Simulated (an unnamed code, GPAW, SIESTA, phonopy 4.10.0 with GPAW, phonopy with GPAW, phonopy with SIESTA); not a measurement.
**BN (F-43m): frozen phonons in the unit cell**

Aim: the zone-centre modes of BN (F-43m) from the forces on displaced atoms, in more than one program.

Program: GPAW 26.7.0. Level of theory: DFT LDA, scalar-relativistic, plane waves, GPAW PAW setups (first level). Results are calculated unless marked as measured.

## 1. Starting point

It takes space group F-43m (No. 216, cubic). Conventional cell: a = 3.626 Å, b = 3.626 Å, c = 3.626 Å, α = 90.00°, β = 90.00°, γ = 90.00°. B has 4 N at 1.57 Å nearest. N has 4 B at 1.57 Å nearest. Farther neighbours and most contacts between anions are not listed.

Structure file:

```
B N
1.0
     0.00000    1.81300    1.81300
     1.81300    0.00000    1.81300
     1.81300    1.81300    0.00000
B N
1 1
Direct
  0.00000 0.00000 0.00000
  0.75000 0.75000 0.75000
```

## 2. A probe with smearing

A cheap run with smearing and empty bands tells whether the crystal has a gap, which sets the smearing width and the k meshes later on.

This step: DFT LDA, scalar-relativistic, plane waves, PAW (unnamed code).

input.yaml

```yaml
crystal:
  lattice:
    - [0.0, 1.813001, 1.813001]
    - [1.813001, 0.0, 1.813001]
    - [1.813001, 1.813001, 0.0]
  atoms:
    - { symbol: B, position: [0.0, 0.0, 0.0] }
    - { symbol: "N", position: [0.75, 0.75, 0.75] }
kpoints:
  mp_grid: { grid: [8, 8, 8] }
hamiltonian:
  xc: lda
scf:
  occupations: { method: gaussian, width: 0.1 }
output:
  forces: true
  stress: true
  eigenvalues: true
```

On the command line:

```sh
$ dft run input.yaml --threads 4 --pin off --max-ram 9216MiB --backend cpu --events-out ev --progress --plain --runs-dir out
```

Numbers of over 12 decimals in the logs are rounded to 6 here.

Output:

```text
Engine: dft, x86_64-unknown-linux-gnu
Pseudopotentials: kind: paw
Pseudopotential: B, paw, valence charge 3, recommended cutoff 420 eV (normal), B.paw
Pseudopotential: N, paw, valence charge 5, recommended cutoff 420 eV (normal), N.paw
Functional definition: SPW92
  exchange = slater_x
  correlation = pw_c
Crystal: 2 atoms, lattice volume = 11.919 Å³
Basis set: ecut = 420 eV, 259 PW (Γ)
Bands: 8, of which v1, the nominal top of the filled ones, is band 4 counted from 1 (3 counted from 0)
Symmetry: 24 space group operations
Space group: F-43m (ITA 216), of the structure as read, at distance tolerance 2.3e-5 Å
k-points: 29 of 512 (time reversal used)
Non-local potential: B, projectors of the file, l = 0: 2, l = 1: 2, l = 2: 1
Non-local potential: N, projectors of the file, l = 0: 2, l = 1: 2, l = 2: 1
PAW form: soft (Blöchl's): semilocal exchange-correlation on the pseudo side does not see the compensation charge
[...]
E_ewald      = -357.297240
  E_core_change = 0.125878  (= ΣΔE_core)
  E_smearing   = -0.000000  (= −TS)
  E_closure    = -0.000000  (closes the sum)
  Σ components = -526.448407   (vs F -526.448407, Δ=0.00e0)
--- Forces (eV/Å), atoms counted from 1 ---
  atom   1  B     -0.00000000     0.00000000    -0.00000000
  atom   2  N      0.00000000     0.00000000     0.00000000
  max |Σ_I F_I| component: 5.55e-16 eV/Å
--- Stress (GPa, compression-positive) ---
      -14.216789      -0.000000      -0.000000
       -0.000000     -14.216789       0.000000
       -0.000000       0.000000     -14.216789
  P = ⅓ Tr σ = -14.2168 GPa (-142.168 kbar)
--- Band table (eV; the first three rows and the last of 29) ---
  k-point 0: bands = ["-9.1942", "10.7772", "10.7772", "10.7772", "19.4308", "19.4308", "19.4308", "21.0417"]
  k-point 1: bands = ["-8.8164", "8.9292", "10.3992", "10.3992", "19.8139", "19.9943", "19.9943", "22.1820"]
  k-point 2: bands = ["-7.7184", "5.3618", "9.6551", "9.6551", "20.3114", "20.9327", "20.9327", "24.1234"]
  k-point 28: bands = ["-3.2657", "3.3117", "3.8226", "4.2823", "20.1799", "23.8848", "24.9800", "25.2942"]
[key lines of the parts left out:]
SCF converged after 6 iterations
Free energy (F): -526.448407 eV
Fermi energy:    12.951917 eV
```

The job ended after 0.15 s (4 threads of Intel Xeon 6975P-C (Granite Rapids), shared host; peak memory 0.31 GiB).

Numbers from this step:

* pressure: -14.22 GPa
* gap on the k-mesh: 4.349 eV
* volume per atom: 5.959 Å³

A gap of 4.3 eV opens on this mesh, so the crystal is taken as an insulator; the start stands at -14 GPa.

## 3. Relaxing the cell, GPAW LDA

A level has its own equilibrium cell, which is sought here; levels that aren't relaxed below take the first one's cell. Plane waves don't move with the atoms and converge with the cutoff; the PAW setups add fixed atomic parts.

This step: DFT LDA, scalar-relativistic, plane waves, GPAW PAW setups (GPAW 26.7.0).

relax.py

```python
import os
import numpy as np
from ase.io import read, write
from gpaw import GPAW, PW, FermiDirac
from ase.constraints import FixSymmetry
from ase.optimize import BFGS
from ase.filters import FrechetCellFilter

def calculator(label):
    return GPAW(mode=PW(850), xc='LDA', kpts={'size': (10, 10, 10), 'gamma': True}, occupations=FermiDirac(0.01),
                convergence={'forces': 1e-4, 'density': 1e-7}, maxiter=200, txt=label + '.txt')

atoms = read('POSCAR')
atoms.set_constraint(FixSymmetry(atoms, symprec=1e-3))
atoms.calc = calculator('relax')
opt = BFGS(FrechetCellFilter(atoms), trajectory='relax.traj')
if not opt.run(fmax=0.002, steps=80):
    raise RuntimeError('relaxation not converged')
print('cell', atoms.cell.cellpar().round(4), 'volume per atom', round(atoms.get_volume() / len(atoms), 4))
```

POSCAR

```
B  N 
 1.0000000000000000
     0.0000000000000000    1.8130010000000001    1.8130010000000001
     1.8130010000000001    0.0000000000000000    1.8130010000000001
     1.8130010000000001    1.8130010000000001    0.0000000000000000
 B   N  
   1   1
Direct
  0.0000000000000000  0.0000000000000000 -0.0000000000000000
  0.7499999999999999  0.7499999999999999  0.7500000000000001
```

On the command line:

```sh
$ mpirun -n 4 gpaw python relax.py
```

Output:

```text
[clock times left out]
Step          Energy          fmax
BFGS:    0      -19.482450        0.551865
BFGS:    1      -19.492920        0.389631
BFGS:    2      -19.501961        0.013087
BFGS:    3      -19.502082        0.000139
cell [ 2.5306  2.5306  2.5306 60.     60.     60.    ] volume per atom 5.7296
cell [ 2.5306  2.5306  2.5306 60.     60.     60.    ] volume per atom 5.7296
cell [ 2.5306  2.5306  2.5306 60.     60.     60.    ] volume per atom 5.7296
cell [ 2.5306  2.5306  2.5306 60.     60.     60.    ] volume per atom 5.7296
```

Step by step:

| step | energy less that of the first step (eV) | volume (Å³) |
| --- | --- | --- |
| 1 | 0.0000 | 11.92 |
| 2 | -0.0105 | 11.78 |
| 3 | -0.0195 | 11.45 |
| 4 | -0.0196 | 11.46 |

| conventional cell, symmetrised | before | after | change |
| --- | --- | --- | --- |
| a (Å) | 3.626 | 3.579 | -1.3 % |
| b (Å) | 3.626 | 3.579 | -1.3 % |
| c (Å) | 3.626 | 3.579 | -1.3 % |
| volume (Å³/atom) | 5.96 | 5.73 | -3.9 % |

The relaxed structure:

```
B N
1.0
     0.00000    1.78940    1.78940
     1.78940    0.00000    1.78940
     1.78940    1.78940    0.00000
B N
1 1
Direct
  0.00000 0.00000 0.00000
  0.75000 0.75000 0.75000
```

Numbers from this step:

| Property | Result |
| --- | --- |
| volume per atom | 5.730 Å³ |

The cutoff is raised for this step, since the stress converges more slowly than the forces and a low one would shrink the cell.

## 4. Forces on displaced atoms, GPAW LDA (own cell)

At the zone centre all cells move alike, so single atoms of the unit cell are moved, by 0.02 Å along the few directions that symmetry leaves unlike.

forces.py

```python
import os
import numpy as np
from ase.io import read, write
from gpaw import GPAW, PW, FermiDirac
from glob import glob
from ase.parallel import parprint, world

def calculator(label):
    return GPAW(mode=PW(600), xc='LDA', kpts={'size': (10, 10, 10), 'gamma': True}, occupations=FermiDirac(0.01),
                convergence={'forces': 1e-4, 'density': 1e-7}, maxiter=200, txt=label + '.txt')

forces = []
for name in sorted(glob('POSCAR-*')):
    atoms = read(name, format='vasp')
    atoms.calc = calculator(name.replace('POSCAR', 'disp'))
    forces.append(atoms.get_forces())
    parprint(name, 'energy', round(atoms.get_potential_energy(), 6), 'eV  largest force', round(float(abs(forces[-1]).max()), 5), 'eV/A', flush=True)
if world.rank == 0:
    np.save('forces.npy', np.array(forces))
```

POSCAR

```
B  N 
 1.0000000000000000
     0.0000000000000000    1.7894031999999982    1.7894031999999997
     1.7894031999999995    0.0000000000000000    1.7894031999999997
     1.7894032000000000    1.7894031999999986    0.0000000000000000
 B   N  
   1   1
Direct
  0.0000000000000000  0.0000000000000000  0.0000000000000000
  0.7500000000000001  0.7499999999999999  0.7500000000000001
```

displace.py

```python
import phonopy
from phonopy.interface.calculator import read_crystal_structure, write_supercells_with_displacements

cell, info = read_crystal_structure('POSCAR', interface_mode='vasp')
ph = phonopy.Phonopy(cell, supercell_matrix=[1, 1, 1], primitive_matrix='P')
ph.generate_displacements(distance=0.02)
write_supercells_with_displacements('vasp', ph.supercell, ph.supercells_with_displacements)
ph.save('phonopy_disp.yaml')
print(len(ph.supercells_with_displacements), 'displaced supercells of', len(ph.supercell), 'atoms')
```

On the command line:

```sh
$ python displace.py
$ mpirun -n 4 gpaw python forces.py
```

Output:

```text
POSCAR-001 energy -19.294681 eV  largest force 0.36427 eV/A
POSCAR-002 energy -19.294681 eV  largest force 0.36429 eV/A
```

Worked out from the results:

* net force left over, by displaced cell: 2.00e-5, 3.00e-5 eV/Å

The largest force component is 0.36 eV/Å. The forces are taken at 600 eV, well under the cutoff of the relaxation, so they carry a larger basis error.

## 5. Force constants by phonopy, GPAW LDA (own cell)

Forces over shifts give the constants, symmetry fills in the rest, and the drift of the forces is removed so that the acoustic modes vanish at Γ.

phonons.py

```python
import numpy as np
import phonopy

ph = phonopy.load('phonopy_disp.yaml', produce_fc=False, is_nac=False)
f = np.load('forces.npy')
ph.forces = f - f.mean(axis=1, keepdims=True)
ph.produce_force_constants()
ph.symmetrize_force_constants()
ph.run_qpoints([[0, 0, 0]])
print('THz', np.round(ph.qpoints.frequencies[0], 3))
ph.set_irreps([0, 0, 0], degeneracy_tolerance=0.05)
ph.show_irreps()
```

On the command line:

```sh
$ python phonons.py
```

Output:

```text
THz [-0.    -0.    -0.    32.121 32.121 32.121]

-------------------------------
  Irreducible representations
-------------------------------
q-point: [0. 0. 0.]
Point group: -43m
Point group at q-point: -43m

Original rotation matrices:

     1         2         3         4         5         6
 --------  --------  --------  --------  --------  --------
  1  0  0   0  1  0   0  0  1  -1 -1 -1  -1 -1 -1   1  0  0
  0  1  0   0  0  1  -1 -1 -1   1  0  0   0  0  1  -1 -1 -1
  0  0  1  -1 -1 -1   1  0  0   0  1  0   0  1  0   0  0  1

     7         8         9        10        11        12
 --------  --------  --------  --------  --------  --------
  0  1  0   0  0  1  -1 -1 -1   1  0  0   0  1  0   0  0  1
  1  0  0   0  1  0   1  0  0   0  1  0   0  0  1  -1 -1 -1
 -1 -1 -1   1  0  0   0  0  1  -1 -1 -1   1  0  0   0  1  0

    13        14        15        16        17        18
 --------  --------  --------  --------  --------  --------
  1  0  0   0  1  0   0  0  1  -1 -1 -1   0  1  0   0  0  1
 -1 -1 -1   1  0  0   0  1  0   0  0  1  -1 -1 -1   1  0  0
  0  1  0   0  0  1  -1 -1 -1   1  0  0   0  0  1  -1 -1 -1

    19        20        21        22        23        24
 --------  --------  --------  --------  --------  --------
 -1 -1 -1   1  0  0   0  0  1  -1 -1 -1   1  0  0   0  1  0
  0  1  0   0  0  1   1  0  0   0  1  0   0  0  1  -1 -1 -1
  1  0  0   0  1  0   0  1  0   0  0  1  -1 -1 -1   1  0  0

Transformation matrix:

 0.000  0.500  0.500
-0.500 -0.500  0.000
 0.500  0.000  0.500

Rotation matrices after transformation matrix:

     E        S4        C2        S4        C2        sgd
 --------  --------  --------  --------  --------  --------
  1  0  0   0  1  0  -1  0  0   0 -1  0   1  0  0   0  1  0
  0  1  0  -1  0  0   0 -1  0   1  0  0   0 -1  0   1  0  0
  0  0  1   0  0 -1   0  0  1   0  0 -1   0  0 -1   0  0  1

    C2        sgd       C3        sgd       C3        S4
 --------  --------  --------  --------  --------  --------
 -1  0  0   0 -1  0   0  0  1   0  0 -1   0  0  1   0  0 -1
  0  1  0  -1  0  0   1  0  0   0  1  0  -1  0  0   0 -1  0
  0  0 -1   0  0  1   0  1  0  -1  0  0   0 -1  0   1  0  0

    C3        sgd       C3        S4        C3        S4
 --------  --------  --------  --------  --------  --------
  0  0 -1   0  0  1   0  0 -1   0  0  1   0  1  0  -1  0  0
  1  0  0   0  1  0  -1  0  0   0 -1  0   0  0  1   0  0 -1
  0 -1  0   1  0  0   0  1  0  -1  0  0   1  0  0   0  1  0

    C3        sgd       C3        sgd       C3        S4
 --------  --------  --------  --------  --------  --------
  0 -1  0   1  0  0   0 -1  0   1  0  0   0  1  0  -1  0  0
  0  0  1   0  0 -1   0  0 -1   0  0  1   0  0 -1   0  0  1
 -1  0  0   0 -1  0   1  0  0   0  1  0  -1  0  0   0 -1  0

Character table:

  1 (  -0.000): T2
    ( 3,   0.0) ( 1, 180.0) ( 1, 180.0) ( 1, 180.0) ( 1, 180.0) ( 1,   0.0)
    ( 1, 180.0) ( 1,   0.0) ( 0,   0.0) ( 1,   0.0) ( 0,   0.0) ( 1, 180.0)
    ( 0,   0.0) ( 1,   0.0) ( 0,   0.0) ( 1, 180.0) ( 0,   0.0) ( 1, 180.0)
    ( 0,   0.0) ( 1,   0.0) ( 0,   0.0) ( 1,   0.0) ( 0,   0.0) ( 1, 180.0)

  4 (  32.121): T2
    ( 3,   0.0) ( 1, 180.0) ( 1, 180.0) ( 1, 180.0) ( 1, 180.0) ( 1,   0.0)
    ( 1, 180.0) ( 1,   0.0) ( 0,   0.0) ( 1,   0.0) ( 0,   0.0) ( 1, 180.0)
    ( 0,   0.0) ( 1,   0.0) ( 0,   0.0) ( 1, 180.0) ( 0,   0.0) ( 1, 180.0)
    ( 0,   0.0) ( 1,   0.0) ( 0,   0.0) ( 1,   0.0) ( 0,   0.0) ( 1, 180.0)
```

Worked out from the results:

```
highest optical zone-centre mode (no LO-TO term) : 1071 cm⁻¹
lowest optical zone-centre mode                  : 1071 cm⁻¹
```

No LO-TO term; unit eigenvectors of the mass-weighted matrix. Modes at Γ, with each element's share of the kinetic energy:

| mode | frequency (cm⁻¹) | symmetry | B % | N % |
| --- | --- | --- | --- | --- |
| 1 | 0.0 | T2 | 44 | 56 |
| 2 | 0.0 | T2 | 44 | 56 |
| 3 | 0.0 | T2 | 44 | 56 |
| 4 | 1071.4 | T2 | 56 | 44 |
| 5 | 1071.4 | T2 | 56 | 44 |
| 6 | 1071.4 | T2 | 56 | 44 |

Displacements in mode 4 (1071.4 cm⁻¹), the largest set to 1:
```
B1   0.00  1.00  0.23
N2   0.00 -0.77 -0.17
```

The lowest optical mode at Γ lies at 1071 cm⁻¹.

## 6. The level's own cell, SIESTA LDA DZP

A level has its own equilibrium cell, which is sought here; levels that aren't relaxed below take the first one's cell. Strictly confined atomic orbitals (DZP) keep the basis small; forces then carry an error of the basis and a ripple from the real-space grid.

This step: DFT LDA, numerical atomic orbitals (DZP), PseudoDojo norm-conserving pseudopotentials converted to PSML (SIESTA 5.4.2).

relax.py

```python
import os
import numpy as np
from ase.io import read, write
from ase.units import Rydberg
from ase.calculators.siesta import Siesta
from ase.calculators.siesta.parameters import Species
from ase.constraints import FixSymmetry
from ase.optimize import BFGS
from ase.filters import FrechetCellFilter

def calculator(label):
    return Siesta(label='siesta', directory=label, command='mpirun -n 4 siesta < PREFIX.fdf > PREFIX.out', xc='PW92', basis_set='DZP',
                  energy_shift=0.005 * Rydberg, mesh_cutoff=800 * Rydberg, spin='non-polarized', pseudo_path=os.path.abspath('pseudo'), symlink_pseudos=True,
                  species=[Species(symbol=e, basis_set='DZP', pseudopotential=e + '.psml') for e in ['B', 'N']],
                  fdf_arguments={'kgrid.MonkhorstPack': ['10 0 0 0.0', '0 10 0 0.0', '0 0 10 0.0'], 'SCF.DM.Tolerance': 1e-6, 'MaxSCFIterations': 200, 'SCF.MustConverge': True,
                                 'ElectronicTemperature': '0.01 eV', 'SCF.Mixer.Weight': 0.2, 'SCF.Mixer.History': 8, 'Diag.ParallelOverK': True,
                                 'Grid.CellSampling': ['0.5 0.5 0.0', '0.5 0.0 0.5', '0.0 0.5 0.5']})

atoms = read('POSCAR')
atoms.set_constraint(FixSymmetry(atoms, symprec=1e-3))
atoms.calc = calculator('relax')
opt = BFGS(FrechetCellFilter(atoms), trajectory='relax.traj')
if not opt.run(fmax=0.002, steps=80):
    raise RuntimeError('relaxation not converged')
print('cell', atoms.cell.cellpar().round(4), 'volume per atom', round(atoms.get_volume() / len(atoms), 4))
```

POSCAR is that of step 4.

On the command line:

```sh
$ python relax.py
```

Output:

```text
[clock times left out]
Step          Energy          fmax
BFGS:    0     -365.098064        0.111448
BFGS:    1     -365.098508        0.075156
BFGS:    2     -365.098880        0.001890
cell [ 2.5368  2.5368  2.5368 60.     60.     60.    ] volume per atom 5.7718
```

Step by step:

| step | energy less that of the first step (eV) | largest force (eV/Å) | volume (Å³) |
| --- | --- | --- | --- |
| 1 | 0.0000 | 0.0002 | 11.46 |
| 2 | -0.0004 | 0.0002 | 11.49 |
| 3 | -0.0008 | 0.0002 | 11.54 |

| conventional cell, symmetrised | before | after | change |
| --- | --- | --- | --- |
| a (Å) | 3.579 | 3.588 | +0.2 % |
| b (Å) | 3.579 | 3.588 | +0.2 % |
| c (Å) | 3.579 | 3.588 | +0.2 % |
| volume (Å³/atom) | 5.73 | 5.77 | +0.7 % |

Final coordinates:

```xyz
2
Lattice="0.0000 1.7938 1.7938 1.7938 0.0000 1.7938 1.7938 1.7938 0.0000" Properties=species:S:1:pos:R:3 pbc="T T T"
B     0.0000    0.0000    0.0000
N     2.6907    2.6907    2.6907
```

Numbers from this step:

```
volume per atom : 5.772 Å³
```

Its volume is 0.7 % above that of the first level.

## 7. Forces on displaced atoms, SIESTA LDA DZP (own cell)

forces.py

```python
import os
import numpy as np
from ase.io import read, write
from ase.units import Rydberg
from ase.calculators.siesta import Siesta
from ase.calculators.siesta.parameters import Species
from glob import glob

def calculator(label):
    return Siesta(label='siesta', directory=label, command='mpirun -n 4 siesta < PREFIX.fdf > PREFIX.out', xc='PW92', basis_set='DZP',
                  energy_shift=0.005 * Rydberg, mesh_cutoff=800 * Rydberg, spin='non-polarized', pseudo_path=os.path.abspath('pseudo'), symlink_pseudos=True,
                  species=[Species(symbol=e, basis_set='DZP', pseudopotential=e + '.psml') for e in ['B', 'N']],
                  fdf_arguments={'kgrid.MonkhorstPack': ['10 0 0 0.0', '0 10 0 0.0', '0 0 10 0.0'], 'SCF.DM.Tolerance': 1e-6, 'MaxSCFIterations': 200, 'SCF.MustConverge': True,
                                 'ElectronicTemperature': '0.01 eV', 'SCF.Mixer.Weight': 0.2, 'SCF.Mixer.History': 8, 'Diag.ParallelOverK': True,
                                 'Grid.CellSampling': ['0.5 0.5 0.0', '0.5 0.0 0.5', '0.0 0.5 0.5']})

forces = []
for name in sorted(glob('POSCAR-*')):
    atoms = read(name, format='vasp')
    atoms.calc = calculator(name.replace('POSCAR', 'disp'))
    forces.append(atoms.get_forces())
    print(name, 'energy', round(atoms.get_potential_energy(), 6), 'eV  largest force', round(float(abs(forces[-1]).max()), 5), 'eV/A', flush=True)
np.save('forces.npy', np.array(forces))
```

POSCAR

```
B  N 
 1.0000000000000000
     0.0000000000000000    1.7937827999999989    1.7937827999999989
     1.7937827999999996    0.0000000000000000    1.7937827999999991
     1.7937827999999996    1.7937827999999991    0.0000000000000000
 B   N  
   1   1
Direct
  0.0000000000000000  0.0000000000000000 -0.0000000000000000
  0.7500000000000000  0.7500000000000001  0.7499999999999999
```

displace.py is that of step 4.

On the command line:

```sh
$ python displace.py
$ python forces.py
```

Output:

```text
POSCAR-001 energy -365.093473 eV  largest force 0.38236 eV/A
POSCAR-002 energy -365.09347 eV  largest force 0.38264 eV/A
```

Numbers from this step:

- net force left over, by displaced cell: 2.00e-4, 2.30e-4 eV/Å

The largest force component is 0.38 eV/Å.

[end of part 1 of 2]

[Host names and launcher messages were left out of these logs when they were recorded.]

[Logs are printed without paths, hosts, clocks, repeated set-up lines and the standing remarks that a program may print on its own settings, such as how far it seeks lower states.]

[Hosts, paths, dates, database ids (printed as entryN), source tags and the programs' standing remarks are cut or masked in the printed files.]
